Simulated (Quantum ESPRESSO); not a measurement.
# The (110) face of bcc K (4-atom slab): surface electronic structure, part 2 of 8

Aim: the bands that angle-resolved photoemission would see on the (110) face of bcc K (4-atom slab), and the vacuum level.

Quantum ESPRESSO 7.5; DFT, PBE, plane waves, ultrasoft GBRV pseudopotentials, scalar-relativistic.

So far. Step 2 (The crystal that the slab is cut from: self-consistent …): The run ends at a pressure of -0.44 GPa.

The database entry behind the starting cell lists a temperature near 5 K, so it need not match the best structure at ambient conditions.

**3. The crystal that the slab is cut from: levels for the DOS**

The levels for the density of states are solved on the fixed potential, without another SCF cycle.

File nscf.in:

```
&control
  calculation = 'nscf'
  prefix = 'pes'
  outdir = './tmp'
  pseudo_dir = './pp'
  verbosity = 'high'
/
&system
  ibrav = 0
  nat = 1
  ntyp = 1
  ecutwfc = 40.0
  ecutrho = 200.0
  occupations = 'smearing'
  nbnd = 17
  smearing = 'fd'
  degauss = 0.00367
/
&electrons
  conv_thr = 6e-09
  mixing_beta = 0.5
  electron_maxstep = 120
  diago_full_acc = .true.
/
ATOMIC_SPECIES
K 39.0983 k_pbe_v1.4.uspp.F.UPF
CELL_PARAMETERS angstrom
 -2.612500000 2.612500000 2.612500000
 2.612500000 -2.612500000 2.612500000
 2.612500000 2.612500000 -2.612500000
ATOMIC_POSITIONS crystal
K 0.000000000 0.000000000 0.000000000
K_POINTS automatic
14 14 14 0 0 0
```

Command:

```bash
$ OMP_NUM_THREADS=1 mpirun -n 4 pw.x -nk 4 -in nscf.in > nscf.out
```

What it wrote:

```text
[banner, memory and clock lines left out]
Program PWSCF v.7.5 starts

          URL

     Atomic positions and unit cell read from directory:
     ./tmp/pes.save/

     Message from routine setup:
     using ibrav=0 with symmetry is DISCOURAGED, use correct ibrav instead

     G-vector sticks info

     bravais-lattice index     =            0
     lattice parameter (alat)  =       8.5510  a.u.
     unit-cell volume          =     481.3107 (a.u.)^3
     number of atoms/cell      =            1
     number of atomic types    =            1
     number of electrons       =         9.00
     number of Kohn-Sham states=           17
     kinetic-energy cutoff     =      40.0000  Ry
     charge density cutoff     =     200.0000  Ry
     Exchange-correlation=  SLA  PW   PBX  PBC
                           (   1   4   3   4   0   0   0)

     celldm(1)=   8.550978  celldm(2)=   0.000000  celldm(3)=   0.000000
     celldm(4)=   0.000000  celldm(5)=   0.000000  celldm(6)=   0.000000

     crystal axes: (cart. coord. in units of alat)
               a(1) = (  -0.577350   0.577350   0.577350 )
               a(2) = (   0.577350  -0.577350   0.577350 )
               a(3) = (   0.577350   0.577350  -0.577350 )

     reciprocal axes: (cart. coord. in units 2 pi/alat)
               b(1) = ( -0.000000  0.866025  0.866025 )
               b(2) = (  0.866025 -0.000000  0.866025 )
               b(3) = (  0.866025  0.866025  0.000000 )

     PseudoPot. # 1 for K  read from file:
     ./pp/k_pbe_v1.4.uspp.F.UPF
     Pseudo is Ultrasoft + core correction, Zval =  9.0
     Generated by new atomic code, or converted to UPF format
     Using radial grid of  841 points,  6 beta functions with:
                l(1) =   0
                l(2) =   0
                l(3) =   1
                l(4) =   1
                l(5) =   2
                l(6) =   2
     Q(r) pseudized with  6 coefficients,  rinner =    1.500   1.500   1.500
                                                       1.500   1.500

     atomic species   valence    mass     pseudopotential
     K                 9.00    39.09830     K ( 1.00)

     48 Sym. Ops., with inversion, found

                                    s                        frac. trans.

      isym =  1     identity

 cryst.   s( 1) = (     1          0          0      )
                  (     0          1          0      )
                  (     0          0          1      )

 cart.    s( 1) = (  1.0000000  0.0000000  0.0000000 )
                  (  0.0000000  1.0000000 -0.0000000 )
                  ( -0.0000000 -0.0000000  1.0000000 )

      isym =  2     180 deg rotation - cart. axis [0,0,1]

 cryst.   s( 2) = (     0          1          0      )
                  (     1          0          0      )
                  (    -1         -1         -1      )

 cart.    s( 2) = ( -1.0000000 -0.0000000  0.0000000 )
                  ( -0.0000000 -1.0000000 -0.0000000 )
                  (  0.0000000  0.0000000  1.0000000 )

      isym =  3     180 deg rotation - cart. axis [0,1,0]

 cryst.   s( 3) = (     0          0          1      )
                  (    -1         -1         -1      )
                  (     1          0          0      )

 cart.    s( 3) = ( -1.0000000  0.0000000 -0.0000000 )
                  ( -0.0000000  1.0000000  0.0000000 )
                  (  0.0000000 -0.0000000 -1.0000000 )

      isym =  4     180 deg rotation - cart. axis [1,0,0]

 cryst.   s( 4) = (    -1         -1         -1      )
                  (     0          0          1      )
                  (     0          1          0      )

 cart.    s( 4) = (  1.0000000 -0.0000000 -0.0000000 )
                  (  0.0000000 -1.0000000  0.0000000 )
                  ( -0.0000000  0.0000000 -1.0000000 )

      isym =  5     180 deg rotation - cart. axis [1,1,0]

 cryst.   s( 5) = (    -1          0          0      )
[...]
cart.    s( 5) = (  0.0000000  1.0000000 -0.0000000 )
[...]
isym =  6     180 deg rotation - cart. axis [1,-1,0]

 cryst.   s( 6) = (     0         -1          0      )
[...]
cart.    s( 6) = ( -0.0000000 -1.0000000 -0.0000000 )
[...]
isym =  7      90 deg rotation - cart. axis [0,0,-1]

 cryst.   s( 7) = (     1          1          1      )
[...]
cart.    s( 7) = ( -0.0000000  1.0000000  0.0000000 )
[...]
isym =  8      90 deg rotation - cart. axis [0,0,1]

 cryst.   s( 8) = (     0          0         -1      )
[...]
cart.    s( 8) = (  0.0000000 -1.0000000  0.0000000 )
[...]
isym =  9     180 deg rotation - cart. axis [1,0,1]

 cryst.   s( 9) = (    -1          0          0      )
[...]
cart.    s( 9) = (  0.0000000 -0.0000000  1.0000000 )
[...]
isym = 10     180 deg rotation - cart. axis [-1,0,1]

 cryst.   s(10) = (     0          0         -1      )
[...]
cart.    s(10) = (  0.0000000 -0.0000000 -1.0000000 )
[...]
isym = 11      90 deg rotation - cart. axis [0,1,0]

 cryst.   s(11) = (     1          1          1      )
[...]
cart.    s(11) = ( -0.0000000  0.0000000  1.0000000 )
[...]
isym = 12      90 deg rotation - cart. axis [0,-1,0]

 cryst.   s(12) = (     0         -1          0      )
[...]
cart.    s(12) = (  0.0000000  0.0000000 -1.0000000 )
[...]
isym = 13     180 deg rotation - cart. axis [0,1,1]

 cryst.   s(13) = (     1          1          1      )
[...]
cart.    s(13) = ( -1.0000000  0.0000000  0.0000000 )
[...]
isym = 14     180 deg rotation - cart. axis [0,1,-1]

 cryst.   s(14) = (    -1          0          0      )
[...]
cart.    s(14) = ( -1.0000000  0.0000000 -0.0000000 )
[...]
isym = 15      90 deg rotation - cart. axis [-1,0,0]

 cryst.   s(15) = (     0         -1          0      )
[...]
cart.    s(15) = (  1.0000000 -0.0000000  0.0000000 )
[...]
isym = 16      90 deg rotation - cart. axis [1,0,0]

 cryst.   s(16) = (     0          0         -1      )
[...]
cart.    s(16) = (  1.0000000  0.0000000 -0.0000000 )
[...]
isym = 17     120 deg rotation - cart. axis [-1,-1,-1]

 cryst.   s(17) = (     0          0          1      )
[...]
cart.    s(17) = ( -0.0000000  1.0000000  0.0000000 )
[...]
14.4486

     occupation numbers
[...]
0.0000

          k = 0.1237 0.0619 0.0619 (  2062 PWs)   bands (ev):

[...]
occupation numbers
[...]
k = 0.1856 0.1237 0.0619 (  2059 PWs)   bands (ev):

[...]
occupation numbers
[...]
k = 0.2474 0.1856 0.0619 (  2059 PWs)   bands (ev):

[...]
occupation numbers
[...]
k = 0.3093 0.2474 0.0619 (  2061 PWs)   bands (ev):

[...]
occupation numbers
[...]
k = 0.3712 0.3093 0.0619 (  2054 PWs)   bands (ev):

[...]
occupation numbers
[...]
k = 0.4330 0.3712 0.0619 (  2061 PWs)   bands (ev):

[...]
occupation numbers
[...]
k = 0.2474 0.1237 0.1237 (  2053 PWs)   bands (ev):

[...]
occupation numbers
[...]
k = 0.3093 0.1856 0.1237 (  2062 PWs)   bands (ev):

[...]
occupation numbers
[...]
k = 0.3712 0.2474 0.1237 (  2053 PWs)   bands (ev):

[...]
k =-0.0000-0.0619 0.1856 (  2059 PWs)   bands (ev):

[...]
k =-0.0000-0.1237 0.2474 (  2063 PWs)   bands (ev):

[...]
k = 0.0619-0.0619 0.2474 (  2053 PWs)   bands (ev):

[...]
k =-0.0000-0.1856 0.3093 (  2057 PWs)   bands (ev):

[...]
k = 0.0619-0.1237 0.3093 (  2058 PWs)   bands (ev):

[...]
k = 0.0000-0.2474 0.3712 (  2066 PWs)   bands (ev):

[...]
k = 0.0619-0.1856 0.3712 (  2055 PWs)   bands (ev):

[...]
k = 0.1237-0.1237 0.3712 (  2049 PWs)   bands (ev):

[...]
k =-0.0000-0.3093 0.4330 (  2053 PWs)   bands (ev):

[...]
k = 0.0619-0.2474 0.4330 (  2059 PWs)   bands (ev):

[...]
k = 0.1237-0.1856 0.4330 (  2061 PWs)   bands (ev):

[...]
k =-0.8660-0.3712-0.3712 (  2048 PWs)   bands (ev):

[...]
k =-0.8042-0.3093-0.3712 (  2060 PWs)   bands (ev):

[...]
k =-0.7423-0.2474-0.3712 (  2064 PWs)   bands (ev):

[...]
k =-0.6804-0.1856-0.3712 (  2062 PWs)   bands (ev):

[...]
k =-0.7423-0.3093-0.3093 (  2064 PWs)   bands (ev):

[...]
k =-0.6804-0.2474-0.3093 (  2058 PWs)   bands (ev):

[...]
k =-0.6186-0.2474-0.2474 (  2055 PWs)   bands (ev):

[...]
k = 0.3712 0.3712 0.2474 (  2064 PWs)   bands (ev):

[...]
k = 0.4330 0.4330 0.2474 (  2064 PWs)   bands (ev):

[...]
k =-0.0000-0.0000 0.2474 (  2062 PWs)   bands (ev):

[...]
k = 0.3712 0.3093 0.3093 (  2057 PWs)   bands (ev):

[...]
k = 0.4330 0.3712 0.3093 (  2057 PWs)   bands (ev):

[...]
k =-0.0000-0.0619 0.3093 (  2053 PWs)   bands (ev):

[...]
k = 0.4949 0.3712 0.3712 (  2055 PWs)   bands (ev):

[...]
k =-0.0000-0.1237 0.3712 (  2066 PWs)   bands (ev):

[...]
k = 0.0619-0.0619 0.3712 (  2062 PWs)   bands (ev):

[...]
k = 0.0000-0.1856 0.4330 (  2057 PWs)   bands (ev):

[...]
k = 0.0619-0.1237 0.4330 (  2055 PWs)   bands (ev):

[...]
k =-0.0000-0.2474 0.4949 (  2063 PWs)   bands (ev):

[...]
k = 0.0619-0.1856 0.4949 (  2058 PWs)   bands (ev):

[...]
k = 0.1237-0.1237 0.4949 (  2067 PWs)   bands (ev):

[...]
k =-0.8660-0.3093-0.3093 (  2056 PWs)   bands (ev):

[...]
k =-0.8042-0.2474-0.3093 (  2063 PWs)   bands (ev):

[...]
k =-0.7423-0.1856-0.3093 (  2057 PWs)   bands (ev):

[...]
k =-0.7423-0.2474-0.2474 (  2051 PWs)   bands (ev):

[...]
k =-0.6804-0.1856-0.2474 (  2051 PWs)   bands (ev):

[...]
k = 0.3712 0.3712 0.3712 (  2070 PWs)   bands (ev):

[...]
k = 0.4330 0.4330 0.3712 (  2064 PWs)   bands (ev):

[...]
k =-0.0000-0.0000 0.3712 (  2050 PWs)   bands (ev):

[...]
k =-0.0000-0.0619 0.4330 (  2056 PWs)   bands (ev):

[...]
k = 0.0000-0.1237 0.4949 (  2056 PWs)   bands (ev):

[...]
k = 0.0619-0.0619 0.4949 (  2052 PWs)   bands (ev):

[...]
k =-0.0000-0.1856 0.5567 (  2059 PWs)   bands (ev):

[...]
k = 0.0619-0.1237 0.5567 (  2051 PWs)   bands (ev):

[...]
k =-0.8660-0.2474-0.2474 (  2050 PWs)   bands (ev):

[...]
k =-0.8042-0.1856-0.2474 (  2049 PWs)   bands (ev):

[...]
k =-0.7423-0.1237-0.2474 (  2051 PWs)   bands (ev):

[...]
k =-0.7423-0.1856-0.1856 (  2043 PWs)   bands (ev):

[...]
k =-0.0000-0.0000 0.4949 (  2050 PWs)   bands (ev):

[...]
k = 0.0000-0.0619 0.5567 (  2051 PWs)   bands (ev):

[...]
k =-0.0000-0.1237 0.6186 (  2040 PWs)   bands (ev):

[...]
k = 0.0619-0.0619 0.6186 (  2041 PWs)   bands (ev):

[...]
k =-0.8660-0.1856-0.1856 (  2038 PWs)   bands (ev):

[...]
k =-0.8042-0.1237-0.1856 (  2043 PWs)   bands (ev):

[...]
k =-0.7423-0.1237-0.1237 (  2046 PWs)   bands (ev):

[...]
occupation numbers
[...]
k = 0.0000 0.0000 0.6186 (  2034 PWs)   bands (ev):

[...]
occupation numbers
[...]
k =-0.0000-0.0619 0.6804 (  2037 PWs)   bands (ev):

[...]
occupation numbers
[...]
k =-0.8660-0.1237-0.1237 (  2028 PWs)   bands (ev):

[...]
occupation numbers
[...]
k =-0.8042-0.0619-0.1237 (  2027 PWs)   bands (ev):

[...]
15.3510

     occupation numbers
[...]
0.0000

          k =-0.0000-0.0000 0.7423 (  2026 PWs)   bands (ev):

[...]
16.1002

     occupation numbers
[...]
0.0000

          k =-0.8660-0.0619-0.0619 (  2002 PWs)   bands (ev):

   -30.1930 -13.6953 -13.6929 -13.6917   3.4884   3.5747   5.2790   5.4562
     5.6287   7.8685   8.3076   8.3175   8.4214  11.6924  11.7004  14.5687
    16.0775

     occupation numbers
     1.0000   1.0000   1.0000   1.0000   0.0000   0.0000   0.0000   0.0000
     0.0000   0.0000   0.0000   0.0000   0.0000   0.0000   0.0000   0.0000
     0.0000

          k =-0.8660-0.8660-0.8660 (  1974 PWs)   bands (ev):

   -30.1928 -13.6937 -13.6937 -13.6937   3.5796   3.5796   5.4741   5.4741
     5.4741   7.6231   8.3044   8.3044   8.3044  11.7242  11.7242  14.5462
    16.7936

     occupation numbers
     1.0000   1.0000   1.0000   1.0000   0.0000   0.0000   0.0000   0.0000
     0.0000   0.0000   0.0000   0.0000   0.0000   0.0000   0.0000   0.0000
     0.0000

     the Fermi energy is     1.9160 ev
     (compare with:     1.9083 eV, computed in scf)

     XML data file, pseudopotentials, collected wavefunctions

                                        0.00s GPU  (    1497 calls)
```

Wall time 9.3 s (4 MPI ranks of Intel Xeon 6975P-C (Granite Rapids), shared host).

This step gave:

| Item | Value |
| --- | --- |
| Fermi energy | 1.916 eV |

[end of part 2 of 8]

[Logs are printed without paths, hosts, clocks, repeated set-up lines and the standing remarks that a program may print on its own settings, such as how far it seeks lower states.]

[Hosts, paths, dates, database ids (printed as entryN), source tags and the programs' standing remarks are cut or masked in the printed files.]

[Maps of the electrostatic potential energy from the unnamed code leave out the sawtooth potential of an applied field or a dipole correction, so their vacuum need not be flat; work functions include it.]
